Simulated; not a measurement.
# Constrained screening of the on-site repulsion U and Hund's J of the Ti t₂g orbitals in cubic SrTiO₃

Models of doped SrTiO₃ and of the electron gas at its interfaces need two energies for electrons in the Ti t₂g orbitals: the repulsion $U$ on one site and Hund's exchange $J$. Both start from bare Coulomb integrals, which the other electrons screen. We ask how much of the bare repulsion survives, whether a dielectric constant is enough to tell, and why $J$ is reduced much less.

## Screening an orbital-sized charge

In the constrained random-phase approximation (RPA),

$$U=\langle\phi\phi|\,\varepsilon_r^{-1}v\,|\phi\phi\rangle ,$$

where $v$ is the Coulomb interaction. The dielectric function $\varepsilon_r$ leaves out transitions inside the target bands, here Ti t₂g and O p, because the model built on these bands will treat them itself.

The first approximation replaces the orbital density by a Gaussian with form factor $|f(q)|^2=e^{-\sigma^2q^2}$. In Fourier space the $1/q^2$ of the Coulomb interaction cancels the $q^2$ of the volume element, so that

$$V_0=\frac{2}{\pi}\frac{e^2}{4\pi\varepsilon_0}\int_0^\infty e^{-\sigma^2q^2}\,dq=\frac{e^2/4\pi\varepsilon_0}{\sqrt\pi\,\sigma}.$$

The second approximation treats the crystal as a homogeneous medium:

$$U=\frac{2}{\pi}\frac{e^2}{4\pi\varepsilon_0}\int_0^\infty e^{-\sigma^2q^2}\,\varepsilon_r^{-1}(q)\,dq .$$

Since $\varepsilon_r^{-1}(q)$ rises from its long-wave value to one, this $U$ must lie above $V_0/\varepsilon_r(0)$.

The third approximation is an interpolation for the dielectric function:

$$\varepsilon_r(q)=1+\left[\frac{1}{\varepsilon_r(0)-1}+\frac{q^2}{q_{TF}^2}+\left(\frac{\hbar^2q^2/2m_0}{\hbar\omega_p}\right)^2\right]^{-1}.$$

The three terms give the long-wave limit, Thomas-Fermi screening and the free-electron response at short wavelengths.

$J$ is the self-interaction of an overlap density $\phi_m\phi_{m'}$. The two orbitals are orthogonal, so this density has no net charge and its form factor vanishes at $q=0$. If its lowest multipole is of order $l$, we take $|f_J|^2\propto q^{2l}e^{-\sigma^2q^2}$, which peaks at $q=\sqrt l/\sigma$. Products of two different t₂g orbitals contain only $l=2$ and $l=4$. Hence $J$ samples short wavelengths, where little screening is left.

## Numbers for SrTiO₃

| quantity | symbol | value | unit | origin |
| --- | --- | --- | --- | --- |
| volume of the cell | $V$ | 59.56 | Å³ | from the cell |
| valence electrons in the cell: 1 Sr × 2 + 1 Ti × 4 + 3 O × 6 | $N$ | 24 | – | counted from the periodic table |
| bare on-site repulsion, mean over the orbitals of the metal shell | $V_0$ | 17.97 | eV | computed [1] |
| bare Hund exchange | $J_0$ | 0.687 | eV | computed [1] |
| long-wave limit of the constrained inverse dielectric function | $\varepsilon_r^{-1}(0)$ | 0.277 | – | computed [1] |

[1] Computed: unnamed code, constrained RPA on LDA, plane waves, PAW.

Constants: $\hbar^2/2m_0$ = 3.81 eV Å²; $e^2/4\pi\varepsilon_0$ = 14.4 eV Å; $a_B$ = 0.52918 Å.

The starting structure of the calculation came from the Crystallography Open Database. The long-wave constant is purely electronic: the soft polar mode behind the very large static permittivity of SrTiO₃ moves ions and does not enter.

**Simple division.** The long-wave dielectric constant is

$$\varepsilon_r(0)=\frac{1}{0.277}=3.61,$$

and division by it gives

$$U^{(0)}=V_0\,\varepsilon_r^{-1}(0)=17.97\ \text{eV}\times0.277=4.98\ \text{eV}.$$

**Orbital width.** From the bare repulsion,

$$\sigma=\frac{14.4\ \text{eV Å}}{\sqrt\pi\times17.97\ \text{eV}}=0.4521\ \text{Å}.$$

**Parameters of the medium.** The mean valence density is

$$n=\frac NV=\frac{24}{59.56\ \text{Å}^3}=0.4030\ \text{Å}^{-3}.$$

It fixes the plasma energy,

$$\hbar\omega_p=\sqrt{8\pi n\,\frac{e^2}{4\pi\varepsilon_0}\,\frac{\hbar^2}{2m_0}}=\sqrt{10.13\times14.4\times3.81}\ \text{eV}=23.57\ \text{eV},$$

and the Thomas-Fermi wavenumber,

$$q_{TF}=\sqrt{\frac{4(3\pi^2n)^{1/3}}{\pi a_B}}=\sqrt{\frac{4\times11.93^{1/3}}{1.662}}\ \text{Å}^{-1}=2.345\ \text{Å}^{-1}.$$

**The integral.** We divide the range from 0 to 6 Å⁻¹ into intervals of 0.5 Å⁻¹ and evaluate both factors at the centres.

form factor and single-pole inverse dielectric function at the centres of intervals of 0.5 1/Å (from the two formulas):

| q (1/Å) | exp(−σ²q²) | 1/ε(q) | product |
| --- | --- | --- | --- |
| 0.25 | 0.987 | 0.283 | 0.279 |
| 0.75 | 0.891 | 0.331 | 0.295 |
| 1.25 | 0.727 | 0.422 | 0.307 |
| 1.75 | 0.535 | 0.542 | 0.290 |
| 2.25 | 0.355 | 0.664 | 0.236 |
| 2.75 | 0.213 | 0.765 | 0.163 |
| 3.25 | 0.115 | 0.839 | 0.0969 |
| 3.75 | 0.0565 | 0.890 | 0.0502 |
| 4.25 | 0.0249 | 0.924 | 0.0230 |
| 4.75 | 0.00994 | 0.947 | 0.00941 |
| 5.25 | 0.00358 | 0.962 | 0.00344 |
| 5.75 | 0.00116 | 0.972 | 0.00113 |

The last column adds up to 1.75, so that

$$U^{(1)}=\frac{2\times14.4\ \text{eV Å}}{\pi}\times1.75\times0.5\ \text{Å}^{-1}=8.02\ \text{eV}.$$

The same sum over the unscreened second column returns $V_0$ within rounding, which confirms that the intervals are fine enough.

**Hund's exchange.** The unit of wavenumber is $q_J=1/\sigma=1/(0.4521\ \text{Å})=2.21\ \text{Å}^{-1}$. We evaluate the screening at $2q_J=4.42\ \text{Å}^{-1}$, the peak for $l=4$. The first two terms in the bracket of $\varepsilon_r(q)$ give

$$\frac{1}{3.61-1}+\left(\frac{4.42}{2.345}\right)^2=3.936,$$

and the third gives

$$\left(\frac{3.81\times4.42^2}{23.57}\right)^2=3.158^2=9.973.$$

Therefore

$$J^{(1)}=\frac{0.687\ \text{eV}}{1+1/(3.936+9.973)}=0.64\ \text{eV}.$$

| step | symbol | value | unit |
| --- | --- | --- | --- |
| valence-electron density | $n$ | 0.4030 | 1/Å³ |
| free-electron plasma energy | $\hbar\omega_p$ | 23.57 | eV |
| width parameter of the orbital | $\sigma$ | 0.4521 | Å |
| long-wave dielectric constant | $\varepsilon_r(0)$ | 3.61 | – |
| simple division | $U^{(0)}$ | 4.98 | eV |
| Thomas-Fermi wavenumber | $q_{TF}$ | 2.345 | 1/Å |
| sum of the products | $\sum$ | 1.75 | – |
| homogeneous model | $U^{(1)}$ | 8.02 | eV |
| wavenumber at which q²exp(−σ²q²) peaks | $q_J$ | 2.21 | 1/Å |
| J screened by the model at twice that wavenumber | $J^{(1)}$ | 0.64 | eV |

## Weighing the estimates

| quantity | this estimate | held against | unit | estimate less reference |
| --- | --- | --- | --- | --- |
| simple division, against the constrained-RPA U | 4.98 | 6.34 (a) | eV | −1.36 (−21 %) |
| homogeneous model, against the same | 8.02 | 6.34 (a) | eV | +1.68 (+26 %) |
| J, against the constrained-RPA J | 0.64 | 0.55 (a) | eV | +0.0900 (+16.4 %) |

(a) Full calculation, as in [1].

The references are computed, not measured: constrained RPA on the local-density approximation (LDA), at zero frequency and without magnetism. They belong to this choice of orbitals and energy window. Since $V_0$, $J_0$ and $\varepsilon_r(0)$ come from the same calculation, the comparison tests only how screening is carried to finite wavenumber.

In the full calculation $U/V_0=6.34/17.97\approx0.35$: about a third of the bare repulsion survives. A dielectric constant alone is not enough to tell: simple division is too low by 1.36 eV because it applies long-wave screening to a charge only about an ångström across. The homogeneous model is too high by 1.68 eV, so it screens this charge too weakly.

The Gaussian shape cannot be the whole cause of that excess. For a positive, normalised density $|f|^2\le1$, and $V_0$ fixes the area under $|f|^2$. The lowest $U$ then comes from a form factor equal to one up to about 2 Å⁻¹ and zero beyond. Summing the first four values of $1/\varepsilon$ in the table gives about 7 eV for this extreme case, still above the reference.

At least part of the fault must therefore lie in the medium. The orbital sits on the Ti ion, where the electron density and the local polarisability are far above the cell's mean, and the Ti 3s and 3p electrons are not even counted in $N$. Repeating the table with a changed $n$ shows that $U^{(1)}$ falls roughly as $n^{-0.1}$, so more than ten times the mean density would be needed to close the gap. Such a density would also push $J^{(1)}$ below its reference, so a single raised density is no adequate repair. The transitions left out of $\varepsilon_r$ do not help either: the model's short-wave response still includes them, which by itself lowers $U^{(1)}$ and cannot explain an excess.

For $J$, the full calculation retains a fraction $0.55/0.687=0.80$, against about 0.35 for $U$. This supports the argument from the missing net charge. The estimate is 0.09 eV too high, and the choice of wavenumber can account for most of this. The quadrupole part, $l=2$, carries the larger share of $J$ in an atomic d shell and peaks at $\sqrt2/\sigma$, about 3.1 Å⁻¹. There $1/\varepsilon$ lies between the tabulated 0.765 and 0.839, a range that contains the reference fraction. This is no independent success of the model, because the same dielectric function screens $U$ too weakly.

Cost of the run (SCF and constrained RPA, LDA, SrTiO3, 5 atoms, k-mesh 6×6×6, cutoff 420 eV, screening k-mesh 6×6×6): 12 min of wall time on 4 threads of Arm Neoverse V1, shared host.
